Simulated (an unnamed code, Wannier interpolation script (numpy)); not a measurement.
# CoO: cost and accuracy of the Hall conductivities, part 3 of 3

Cheaper and tighter settings are run for CoO. Which results move, and what do they cost?

unnamed code; PBE, plane waves, spinors with spin–orbit coupling; Wannier interpolation.

So far, gauge-invariant spread (Å²): step 3 (overlaps and projections) 10.5; step 6 (the Wannier set) 10.7; step 9 (Wannier functions) 11.0.

### Step 10. Sums over the zone

Level of this step: Wannier interpolation of PBE plane-wave DFT on spinors with spin-orbit coupling, norm-conserving fully relativistic potentials; rigid bands, intrinsic parts; majority spin along the axis (Wannier interpolation script (numpy)).

The script again builds its own model from the overlaps and sums it.

File berry.in:

```
seed = w
model = projections
fermi_energy = 14.13583
temperature = 200
threads = 2
electrons = 15
moments = -0.000 -0.000 2.543  -0.000 0.000 0.655
meshes = 28 28 28  56 56 56  84 84 84
reduce_mesh = true
outer_window = -6.22 27.59
frozen_window = -6.22 15.47
subspace_iterations = 15
spread_steps = 150
start = atomic
broadening = 0.05
plane = -0.0 -0.5 -0.5  0 1 0  0 0 1
plane_points = 61
node_window = 0.2
node_mesh = 14
tight_binding_limit = true
bands_file = bands.tsv
path = 0 0 0  0.5 0 0.5  0.625 0.25 0.625  0.375 0.375 0.75  0 0 0  0.5 0.5 0.5
check_window = 1.33
```

Run with:

```sh
python berry.py berry.in
```

The log of the run:

```text
Wannier interpolation of Berry-phase quantities

 bands 33, functions 20, k-points 343 (7 7 7), neighbours 8
 states in the outer window: 20 to 24; frozen: 16 to 19
 subspace: Omega_I = 12.4172 A^2 after 15 iterations; least singular value of the projections 4.26e-01; spread descent 19 steps; share on the trial orbitals 0.9953
 total spread 14.4636 A^2
   n      centre (A)                     spread (A^2)
   1    0.0000    0.0000    0.0000     2.0020
   2    0.0000    0.0000    0.0000     2.0880
   3    0.0000    0.0000    0.0000     0.4145
   4    0.0000    0.0000    0.0000     0.4617
   5    0.0000    0.0000    0.0000     0.4755
   6    0.0000    0.0000    0.0000     0.5413
[...]
sums are averaged over 16 operations of the point group (8 with time reversal)
 Fermi level of the model for 15 electrons at 200 K: 14.1407 eV (+5 meV from the typed one)

 bands on the path within 1.33 eV of the Fermi level: miss against the run's own, r.m.s. 4.7 meV, largest 27 meV (712 levels)
 model ready after 9 s

 anomalous Hall conductivity at the Fermi level (S/cm)
   mesh            T = 0: yz          zx          xy    |  T: yz          zx          xy       seconds   points summed
   28   28   28          0.0         0.0     -1044.8  |         0.0         0.0      -944.1       7.3     21952
   56   56   56          0.0         0.0     -1041.4  |         0.0         0.0      -943.1       6.8     20237
   84   84   84          0.0         0.0     -1029.7  |         0.0         0.0      -942.7      18.4     55909
 mesh 28 28 28: spin Hall z:xy x:yz y:zx    -475.1       4.4      24.3; orbital    -805.0    -941.3    -983.3; Nernst   0.000   0.000   1.837
 mesh 56 56 56: spin Hall z:xy x:yz y:zx    -475.1       4.3      24.4; orbital    -805.6    -940.8    -983.1; Nernst   0.000   0.000   1.844
 mesh 84 84 84: spin Hall z:xy x:yz y:zx    -474.7       4.3      24.3; orbital    -805.5    -941.7    -983.5; Nernst   0.000   0.000   1.833
 without the off-diagonal position elements, mesh 56 56 56, at T:         0.0         0.0      -946.9
 largest part removed by the averaging on the shifted mesh 28 28 28 (noise of model and mesh): ahc 2, shc 1, ohc 14

 at the Fermi level, T = 200 K: states below 15.000, density of states 3.315 /eV a cell
 anomalous Nernst conductivity yz zx xy (A/(m K)):     0.000     0.000     1.833
 plasma energies xx yy zz (eV):    2.188    2.188    2.233
 spin moment of the model (muB):    0.000    0.000    2.998
 orbital moment about the atoms (muB):   0.0000   0.0000   0.2108
 spin Hall conductivity ((hbar/e) S/cm); rows current, columns field
   x         0.0        0.0        0.0
             0.0        0.0        4.3
             0.0      -24.3        0.0
   y         0.0        0.0       -4.3
             0.0        0.0        0.0
            24.3        0.0        0.0
   z         0.0     -474.7        0.0
           474.7        0.0        0.0
             0.0        0.0        0.0
 orbital (atom-centred) Hall conductivity ((hbar/e) S/cm); rows current, columns field
   x         0.0        0.0        0.0
             0.0        0.0     -941.7
             0.0      983.5        0.0
   y         0.0        0.0      941.7
             0.0        0.0        0.0
          -983.5        0.0        0.0
   z         0.0     -805.5        0.0
           805.5        0.0        0.0
             0.0        0.0        0.0
[...]
curvature map on 61 x 61 points: largest |Omega| x y z (A^2)       39.0      110.2      106.2

 touching points of neighbouring bands within 0.2 eV: 40 found (8 s; the search isn't exhaustive)
    k (fractional)              lower band  E-EF (eV)  Chern number
   0.4436  -0.0564   0.5000       15       0.127 line or unresolved
  -0.0564   0.4436   0.5000       15       0.127 line or unresolved
   0.0564  -0.4436  -0.5000       15       0.127 line or unresolved
  -0.4436   0.0564  -0.5000       15       0.127 line or unresolved
  -0.0140  -0.0140  -0.0024       17       0.054 line or unresolved
   0.0135   0.0135   0.0015       17       0.053 line or unresolved
   0.4220  -0.1912  -0.1932       14      -0.199 line or unresolved
  -0.1912   0.4220  -0.1932       14      -0.199 line or unresolved
  -0.3848   0.4220  -0.3868       14      -0.199 line or unresolved
   0.4220  -0.3848  -0.3868       14      -0.199 line or unresolved
  -0.3848   0.0020   0.1932       14      -0.199 line or unresolved
   0.0020  -0.3848   0.1932       14      -0.199 line or unresolved
  -0.1241   0.2184   0.0943       15      -0.145 line or unresolved
   0.2184  -0.1241   0.0943       15      -0.145 line or unresolved
   0.1912  -0.0020  -0.3868       14      -0.199 line or unresolved
  -0.0020   0.1912  -0.3868       14      -0.199 line or unresolved
   0.0020  -0.1912   0.3868       14      -0.199 line or unresolved
  -0.1912   0.0020   0.3868       14      -0.199 line or unresolved
   0.3848  -0.0020  -0.1932       14      -0.199 line or unresolved
  -0.0020   0.3848  -0.1932       14      -0.199 line or unresolved
  -0.2133  -0.1212  -0.3345       15      -0.166 line or unresolved
  -0.1212  -0.2133  -0.3345       15      -0.166 line or unresolved
  -0.2464   0.1446  -0.1018       15      -0.048 line or unresolved
   0.1446  -0.2464  -0.1018       15      -0.048 line or unresolved
   0.2386   0.1376   0.3762       15      -0.073 line or unresolved
   0.1376   0.2386   0.3762       15      -0.073 line or unresolved
  -0.1479  -0.2495  -0.3974       15      -0.039 line or unresolved
  -0.2495  -0.1479  -0.3974       15      -0.039 line or unresolved
   0.2639   0.1823   0.4462       15      -0.003 line or unresolved
   0.1823   0.2639   0.4462       15      -0.003 line or unresolved
   0.2278  -0.1298   0.0980       15      -0.110 line or unresolved
  -0.1298   0.2278   0.0980       15      -0.110 line or unresolved
  -0.2539  -0.2239  -0.4778       15      -0.013 line or unresolved
  -0.2239  -0.2539  -0.4778       15      -0.013 line or unresolved
  -0.4220   0.1912   0.1932       14      -0.199 line or unresolved
   0.1912  -0.4220   0.1932       14      -0.199 line or unresolved
   0.2099  -0.2600  -0.0501       15      -0.008 line or unresolved
  -0.2600   0.2099  -0.0501       15      -0.008 line or unresolved
   0.1920   0.2637   0.4558       15      -0.003 line or unresolved
   0.2448   0.2369   0.4817       15      -0.017 line or unresolved

 done after 57 s
```

Elapsed: 57 s, on 2 threads of Arm Neoverse V2, shared host; peak memory 0.36 GiB.

The model follows the run's bands within 1.33 eV of the Fermi energy to 4.7 meV r.m.s. and 27 meV at worst, inside the 50 and 400 meV that were set as limits.

On the meshes from coarse to fine the Hall conductivity along the spin axis at 200 K reads -944, -943 and -943 S/cm. The last step changes it by under 1 %, so at the Fermi energy the sum has settled for this model.

On the meshes from coarse to fine the spin Hall component z:xy at 200 K reads -475, -475 and -475 (hbar/e) S/cm. The last step changes it by under 1 %, so at the Fermi energy the sum has settled for this model.

### Step 11. Side by side

```csv
run,Hall conductivity along the spin axis (S/cm),Nernst conductivity along the spin axis (A/(m K)),spin Hall conductivity ((hbar/e) S/cm),"miss along the path near the Fermi energy, r.m.s. (eV)",core-minutes
"910 eV, SCF 7×7×7, Wannier 5×5×5",-925,1.34,-468,0.0147,3.1
"1040 eV, SCF 8×8×8, Wannier 6×6×6",-946,1.9,-476,0.00533,3.6
"1310 eV, SCF 11×11×11, Wannier 7×7×7",-943,1.83,-475,0.00470,6.3
```

The runs together. The anomalous Hall conductivity by shift of the Fermi energy, zero at the neutral filling:

```csv
shift of the Fermi energy (eV),"910 eV, SCF 7×7×7, Wannier 5×5×5 (S/cm)","1040 eV, SCF 8×8×8, Wannier 6×6×6 (S/cm)","1310 eV, SCF 11×11×11, Wannier 7×7×7 (S/cm)"
-1.50,-14.3,2.9,-1.9
-1.40,-3.2,10,0.6
-1.35,12.4,9.4,11.9
-1.25,17.4,-2.4,27.6
-1.20,6.3,-7.6,-8.6
-1.10,17.9,12.9,13.1
-1.00,62.8,47.7,67
-0.95,38.9,48.5,50.6
-0.85,-22.9,-17.8,-2.4
-0.75,-55.2,-47.5,-24.3
-0.70,-59.9,-64,-29.9
-0.60,-27,-48.1,-36.2
-0.55,-14.6,-18.5,-13.1
-0.45,52.4,44.4,49.4
-0.35,125,206,139
-0.30,141,215,134
-0.20,-151,-78.3,-120
-0.10,-400,-409,-419
-0.05,-634,-618,-620
0.00,-925,-946,-943
0.05,-894,-954,-947
0.10,-787,-793,-792
0.20,-88.7,-54.3,-54.4
0.30,22.2,20.8,24.8
0.35,25.8,25.5,29
0.45,31.7,37.8,40.6
0.55,40.2,37.4,45
0.60,40,46.3,54.1
0.70,46.8,62.8,65.2
0.75,68.6,49.7,59.4
0.85,79.1,63.7,67
0.95,85.2,79.7,83.1
1.00,122,116,91
1.10,105,143,153
1.20,59.6,56.1,58.5
1.25,112,61.8,87.4
1.35,41.8,54.9,77.5
1.40,58,38.8,26
1.50,12.7,-4.5,20.2
```

### Step 12. Results

```yaml
hall_conductivity_along_the_spin_axis_910_ev_scf_7x7x7_wannier_5x5x5: -925 S/cm
hall_conductivity_along_the_spin_axis_1040_ev_scf_8x8x8_wannier_6x6x6: -946 S/cm
hall_conductivity_along_the_spin_axis_1310_ev_scf_11x11x11_wannier_7x7x7: -943 S/cm
```

In words: From the first to the last of the runs compared the Hall conductivity along the spin axis goes from -925 to -943 S/cm, at 2.1 times the cost; the last two runs agree within 1 %. The spin Hall value goes -468 → -476 → -475. The net moment goes 2.98 → 2.97 → 2.98 μB, and the miss along the path 15 → 5.3 → 4.7 meV. Only the intrinsic part is computed; wherever there are carriers, scattering adds side-jump and skew parts of either sign. The typed magnetic state was kept; it was not shown to be the lowest, and a real sample may order otherwise. Without a Hubbard U, semilocal functionals describe the d shells of such compounds poorly.

[Logs and program files are shortened in this print: banners, set-up blocks, solver, clock and traceback lines can be left out without a mark of their own.]

[Logs are printed without paths, hosts, clocks, repeated set-up lines and the standing remarks that a program may print on its own settings, such as how far it seeks lower states.]

[Hosts, paths, dates, database ids (printed as entryN), source tags and the programs' standing remarks are cut or masked in the printed files.]

[Where a cell is said to come from a database of computed structures, the database is the Materials Project.]

[Lattice constants of own cells that a recipe calls measured were typed without a cited source.]
